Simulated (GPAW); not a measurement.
# Collinear magnetic orders of Ba2FeMoO6 with GPAW, part 2 of 2

Wanted: the moments of Ba2FeMoO6 and the energy of each order that was tried.

GPAW 26.7.0; PBE with U = 4.5 eV on Fe d and U = 2 eV on Mo d; plane waves with GPAW's PAW setups, scalar-relativistic.

So far. Step 2 (Order 1, typed as ferro ++): After 72 cycles the largest moment stands at 4.10 μB.

### 3. Order 2, typed as ferri +-

Reversing part of the moments tests the sign of the couplings between them.

Contents of order2.py:

```python
import json
import numpy as np
from ase import Atoms
from ase.parallel import paropen, parprint
from gpaw import GPAW

atoms = Atoms(['Ba', 'Ba', 'Fe', 'Mo', 'O', 'O', 'O', 'O', 'O', 'O'],
    cell=[[0.0, 4.0345, 4.0345],
         [4.0345, 0.0, 4.0345],
         [4.0345, 4.0345, 0.0]],
    scaled_positions=[[0.25, 0.25, 0.25],
         [0.75, 0.75, 0.75],
         [0.5, 0.5, 0.5],
         [0.0, 0.0, 0.0],
         [0.7568, 0.2432, 0.2432],
         [0.2432, 0.7568, 0.2432],
         [0.2432, 0.7568, 0.7568],
         [0.7568, 0.2432, 0.7568],
         [0.2432, 0.2432, 0.7568],
         [0.7568, 0.7568, 0.2432]],
    pbc=True,
    magmoms=[0.0, 0.0, 4.0, -2.0, 0.0, 0.0, 0.0, 0.0, 0.0, 0.0])
atoms.calc = GPAW(mode={'name': 'pw', 'ecut': 700},
    xc='PBE',
    kpts={'size': (8, 8, 8), 'gamma': True},
    occupations={'name': 'fermi-dirac', 'width': 0.05},
    convergence={'density': 1e-05, 'energy': 1e-05},
    maxiter=200,
    setups={'Fe': ':d,4.5', 'Mo': ':d,2.0'},
    txt='order2.txt')
e = atoms.get_potential_energy(force_consistent=True)
res = {'free_energy': e, 'energy_sigma0': atoms.get_potential_energy(), 'fermi_energy': atoms.calc.get_fermi_level()}
res['moments'] = atoms.get_magnetic_moments().tolist()
res['total'] = atoms.get_magnetic_moment()
parprint('site moments (muB):', np.round(res['moments'], 3))
parprint(f"total moment: {res['total']:.3f} muB")
parprint(f'free energy: {e:.6f} eV')
atoms.calc.write('order2.gpw')
with paropen('results.json', 'w') as f:
    json.dump(res, f)
```

Run with:

```sh
> OMP_NUM_THREADS=1 mpirun -n 4 gpaw python order2.py > order2.log
```

The log of the run:

```text
site moments (muB): [-2.000e-03 -2.000e-03  4.101e+00 -6.550e-01  6.700e-02  6.700e-02
  6.700e-02  6.700e-02  6.700e-02  6.700e-02]
total moment: 4.000 muB
free energy: -74.337469 eV

--- order2.txt ---
Input parameters:
  mode=PW(ecut=700),
  convergence={'density': 1e-05, 'energy': 1e-05},
  kpts=MonkhorstPack(size=(8, 8, 8), gamma=True),
  maxiter=200,
  occupations=Occupations(name='fermi-dirac', width=0.05),
  setups={'Fe': ':d,4.5', 'Mo': ':d,2.0'},
  xc=XC(name='PBE')

Diagonalizing LCAO Hamiltonian
Converting LCAO to pw mode

                          Ba
                    O
                     O
              O     Fe   O
                  O

                    O
             Ba

       Mo

Atoms  # Å, Bohr magnetons
|   | symbol |        x |        y |        z |    initial magnetic moments |
|---|--------|----------|----------|----------|-----------------------------|
| 0 |     Ba | 2.017250 | 2.017250 | 2.017250 | ( 0.0000,  0.0000,  0.0000) |
| 1 |     Ba | 6.051750 | 6.051750 | 6.051750 | ( 0.0000,  0.0000,  0.0000) |
| 2 |     Fe | 4.034500 | 4.034500 | 4.034500 | ( 0.0000,  0.0000,  4.0000) |
| 3 |     Mo | 0.000000 | 0.000000 | 0.000000 | ( 0.0000,  0.0000, -2.0000) |
| 4 |      O | 1.962381 | 4.034500 | 4.034500 | ( 0.0000,  0.0000,  0.0000) |
| 5 |      O | 4.034500 | 1.962381 | 4.034500 | ( 0.0000,  0.0000,  0.0000) |
| 6 |      O | 6.106619 | 4.034500 | 4.034500 | ( 0.0000,  0.0000,  0.0000) |
| 7 |      O | 4.034500 | 6.106619 | 4.034500 | ( 0.0000,  0.0000,  0.0000) |
| 8 |      O | 4.034500 | 4.034500 | 1.962381 | ( 0.0000,  0.0000,  0.0000) |
| 9 |      O | 4.034500 | 4.034500 | 6.106619 | ( 0.0000,  0.0000,  0.0000) |

Unit cell  # Å
| periodic |        x |        y |        z |  lengths |    angles |
|----------|----------|----------|----------|----------|-----------|
|      yes | 0.000000 | 4.034500 | 4.034500 | 5.705645 | 60.000000 |
|      yes | 4.034500 | 0.000000 | 4.034500 | 5.705645 | 60.000000 |
|      yes | 4.034500 | 4.034500 | 0.000000 | 5.705645 | 60.000000 |

Number of symmetries: 48

BZ-sampling:
  Number of BZ points: 512
  Number of IBZ points: 29

  Monkhorst-Pack size: [8, 8, 8]
  Monkhorst-Pack shift: [0.0625, 0.0625, 0.0625]

Plane wave coefficients: 5577
Cutoff: 700.0 eV

Spin-components: 2 (collinear spins)
Bands:           52
Projectors:      54
Spin-degeneracy: 1
Datatype:        complex128

Parallelization:
  kpt:    4
  domain: 1
  band:   1

Density:
  Valence electrons: 78.0
  Components: 2
  Grid points: [35 35 35]
  Charge: 0.0  # |e|

Potential:
  Grid points: [35 35 35]

[... setups left out ...]
Reference energy: -599554.326060  # eV

eigensolver:
  PPCG
  Converge bands: occupied
  niter=2

density mixing:
  MSR1-Mixer
  Pratt-step length: 0.05
  Maximum mixing coefficient: 0.75
  Old densities: 10
  SVD Regularization: 0.005
  Good broyden scale: 1.0
  Trust region scale: 1.0
  Backstep threshold: 4.0
  History deletion threshold: 6.0
  Fourier metric: weight=20.0, sigma=0.015

occupation numbers:
  Fermi-Dirac:
    width: 0.0500  # eV

poisson solver:
  ecut: 5600.0  # eV

xc functional:
  name: PBE with 2 nearest neighbor stencil

convergence criteria:
- Maximum integral of absolute [dens]ity change: 1e-05 electrons / valence electron
- Maximum [total energy] change in last 3 cyles: 1e-05 eV / valence electron
- Maximum integral of absolute [eigenst]ate change: 4e-08 eV^2 / valence electron
maximum number of iterations: 200

SCF iterations
|iter     |      energy | eigst |  dens |  magmom |
|---------|-------------|-------|-------|---------|
|iter:   1|  -82.422957 | +0.28 |       |  +2.0195|
|iter:   2|  -79.711107 | -0.86 | -0.80 |  +2.1186|
|iter:   3|  -74.196318 | -0.26 | -0.86 |  +2.9150|
|iter:   4|  -74.320706 | -1.58 | -1.29 |  +3.3216|
|iter:   5|  -74.375738 | -1.94 | -1.51 |  +3.5377|
|iter:   6|  -74.313922 | -2.38 | -1.55 |  +3.7716|
|iter:   7|  -74.329807 | -3.21 | -1.94 |  +3.9827|
|iter:   8|  -74.331249 | -4.19 | -2.67 |  +4.0048|
|iter:   9|  -74.331506 | -4.94 | -3.06 |  +4.0021|
|iter:  10|  -74.331541c| -5.73 | -3.60 |  +4.0004|
|iter:  11|  -74.331541c| -6.78 | -4.29 |  +4.0000|
|iter:  12|  -74.331541c| -7.59c| -4.72 |  +3.9999|
|iter:  13|  -74.331541c| -7.93c| -5.29c|  +4.0000|

Converged in 13 steps
Energy contributions relative to reference atoms: (reference = -599554.326060)

Energy contributions:
  Kinetic:          68.111956
  Coulomb:         -70.078525
  Zero:              0.773950
  External:          0.000000
  Xc:              -73.132992
  Entropy:          -0.011857
  Spinorbit:         0.000000
  ----------------------------
  Free energy:     -74.337469
  Extrapolated:    -74.331541

dipole moment: (-30.638969, -30.638969, -30.638969)  # |e|*Ang

Total magnetic moment: (0.000000, 0.000000, 3.999967)

Local magnetic moments
|        x |        y |         z |
|----------|----------|-----------|
| 0.000000 | 0.000000 | -0.001858 |  # Ba   0
| 0.000000 | 0.000000 | -0.001858 |  # Ba   1
| 0.000000 | 0.000000 |  4.101414 |  # Fe   2
| 0.000000 | 0.000000 | -0.655090 |  # Mo   3
| 0.000000 | 0.000000 |  0.066968 |  # O    4
| 0.000000 | 0.000000 |  0.066968 |  # O    5
| 0.000000 | 0.000000 |  0.066968 |  # O    6
| 0.000000 | 0.000000 |  0.066968 |  # O    7
| 0.000000 | 0.000000 |  0.066968 |  # O    8
| 0.000000 | 0.000000 |  0.066968 |  # O    9

Fermi level: 9.776
Eigenvalues  # (at kpt = [0.000, 0.000, 0.000])
| band index |      eig [eV] | occ [0-1] |      eig [eV] | occ [0-1] |
|------------|---------------|-----------|---------------|-----------|
|          0 |       -53.300 |     1.000 |       -53.789 |     1.000 |
|        ... |               |           |               |           |
|         32 |         6.478 |     1.000 |         7.424 |     1.000 |
|         33 |         6.478 |     1.000 |         7.722 |     1.000 |
|         34 |         6.478 |     1.000 |         7.722 |     1.000 |
|         35 |         7.273 |     1.000 |         7.722 |     1.000 |
|         36 |         7.273 |     1.000 |         9.023 |     1.000 |
|         37 |         7.273 |     1.000 |         9.023 |     1.000 |
|         38 |         7.568 |     1.000 |         9.023 |     1.000 |
|         39 |         7.569 |     1.000 |        11.288 |     0.000 |
|         40 |         7.569 |     1.000 |        11.288 |     0.000 |
|         41 |        10.967 |     0.000 |        11.427 |     0.000 |
|         42 |        10.967 |     0.000 |        11.427 |     0.000 |
|         43 |        10.967 |     0.000 |        11.427 |     0.000 |
|         44 |        12.748 |     0.000 |        12.751 |     0.000 |
|         45 |        12.748 |     0.000 |        12.751 |     0.000 |
|         46 |        14.246 |     0.000 |        14.250 |     0.000 |
|         47 |        14.246 |     0.000 |        14.250 |     0.000 |
|        ... |               |           |               |           |
|         51 |        15.511 |     0.000 |        15.933 |     0.000 |

No gap
No difference between direct/indirect transitions
```

The job ended after 1.8 min (4 MPI ranks of Arm Neoverse V2, shared host; peak memory 1.5 GiB).

Spin moment in the augmentation sphere by atom:

```
atom  spin moment in the augmentation sphere (μB)
 Ba1                                         0.00
 Ba2                                         0.00
 Fe3                                         4.10
 Mo4                                        -0.66
  O5                                         0.07
  O6                                         0.07
  O7                                         0.07
  O8                                         0.07
  O9                                         0.07
 O10                                         0.07
```

Read from the output:

```
magnetization : 4.000 μB
final state   : ferrimagnetic
```

It lies level with the first start, and its largest moment is 4.10 μB against 4.10 μB.

### 4. Start 3: no spin polarisation

A run without seeds gives the energy of the state without moments.

nospin.py is the script of step 3 with these lines changed:

```diff
@@ -20,4 +20,3 @@
          [0.7568, 0.7568, 0.2432]],
-    pbc=True,
-    magmoms=[0.0, 0.0, 4.0, -2.0, 0.0, 0.0, 0.0, 0.0, 0.0, 0.0])
+    pbc=True)
 atoms.calc = GPAW(mode={'name': 'pw', 'ecut': 700},
@@ -29,11 +28,7 @@
     setups={'Fe': ':d,4.5', 'Mo': ':d,2.0'},
-    txt='order2.txt')
+    txt='nospin.txt')
 e = atoms.get_potential_energy(force_consistent=True)
 res = {'free_energy': e, 'energy_sigma0': atoms.get_potential_energy(), 'fermi_energy': atoms.calc.get_fermi_level()}
-res['moments'] = atoms.get_magnetic_moments().tolist()
-res['total'] = atoms.get_magnetic_moment()
-parprint('site moments (muB):', np.round(res['moments'], 3))
-parprint(f"total moment: {res['total']:.3f} muB")
 parprint(f'free energy: {e:.6f} eV')
-atoms.calc.write('order2.gpw')
+atoms.calc.write('nospin.gpw')
 with paropen('results.json', 'w') as f:
```

Run with:

```sh
> OMP_NUM_THREADS=1 mpirun -n 4 gpaw python nospin.py > nospin.log
```

The log of the run:

```text
free energy: -72.642187 eV

--- nospin.txt ---
Input parameters:
  mode=PW(ecut=700),
  convergence={'density': 1e-05, 'energy': 1e-05},
  kpts=MonkhorstPack(size=(8, 8, 8), gamma=True),
  maxiter=200,
  occupations=Occupations(name='fermi-dirac', width=0.05),
  setups={'Fe': ':d,4.5', 'Mo': ':d,2.0'},
  xc=XC(name='PBE')

Diagonalizing LCAO Hamiltonian
Converting LCAO to pw mode

                          Ba
[...]
|         33 |         7.205 |     2.000 |
|         34 |         7.205 |     2.000 |
[...]
|         44 |        12.636 |     0.000 |
|         45 |        12.636 |     0.000 |
|         46 |        14.188 |     0.000 |
|        ... |               |           |
|         50 |        15.550 |     0.000 |

Gap: 1.802 eV
Transition (v -> c):
  (s=0, k=24, n=38, [0.50, 0.50, 0.00]) -> (s=0, k=24, n=39, [0.50, 0.50, 0.00])
No difference between direct/indirect transitions


[key lines of the parts left out:]
Free energy:     -72.642187
Converged in 13 steps
dipole moment: (-30.822676, -30.822676, -30.822676)  # |e|*Ang
Fermi level: 9.073
```

Elapsed: 58 s, on 4 MPI ranks; peak memory 1.2 GiB.

Read from the output:

| Quantity | Value |
| --- | --- |
| final state | non-magnetic (no spin polarisation) |

It lies 848 meV a seeded atom over the first start.

### 5. Ranking

These are free energies at a smearing of 0.05 eV, so its entropy term is in the differences. They are divided by the number of seeded atoms, so that cells of unlike size compare.

Orders:

```
               start    final state  typed order kept  energy over the lowest (meV a seeded atom)  largest site moment (μB)  net moment (μB a primitive cell)  mesh matched  CPU time (s)
            ferro ++  ferrimagnetic                no                                           0                     4.101                                 4           yes          2503
            ferri +-  ferrimagnetic               yes                                           0                     4.101                                 4           yes         434.4
no spin polarisation   non-magnetic                 -                                       847.6                         0                                 0           yes         232.5
```

### 6. What came out

```yaml
lowest_state_found: ferrimagnetic (typed ferri +-)
largest_site_moment: 4.10 μB
next_state: non-magnetic, 848 meV a seeded atom higher
run_without_spin_seeds_over_the_lowest: 848 meV a seeded atom
```

The lowest state found is ferrimagnetic, reached from the start ferri +-, with moments up to 4.10 μB. All starts that keep moments end in one and the same state, so no two orders were compared. 1 start left the typed pattern (a sign turned or a seeded moment died), so such an energy belongs to the state reached, not the one typed. Only 3 starts are shown; other collinear patterns, canted and longer-period orders are not.

[Logs and program files are shortened in this print: banners, set-up blocks, solver, clock and traceback lines can be left out without a mark of their own.]

[Logs are printed without paths, hosts, clocks, repeated set-up lines and the standing remarks that a program may print on its own settings, such as how far it seeks lower states.]

[Hosts, paths, dates, database ids (printed as entryN), source tags and the programs' standing remarks are cut or masked in the printed files.]

[Where a cell is said to come from a database of computed structures, the database is the Materials Project.]
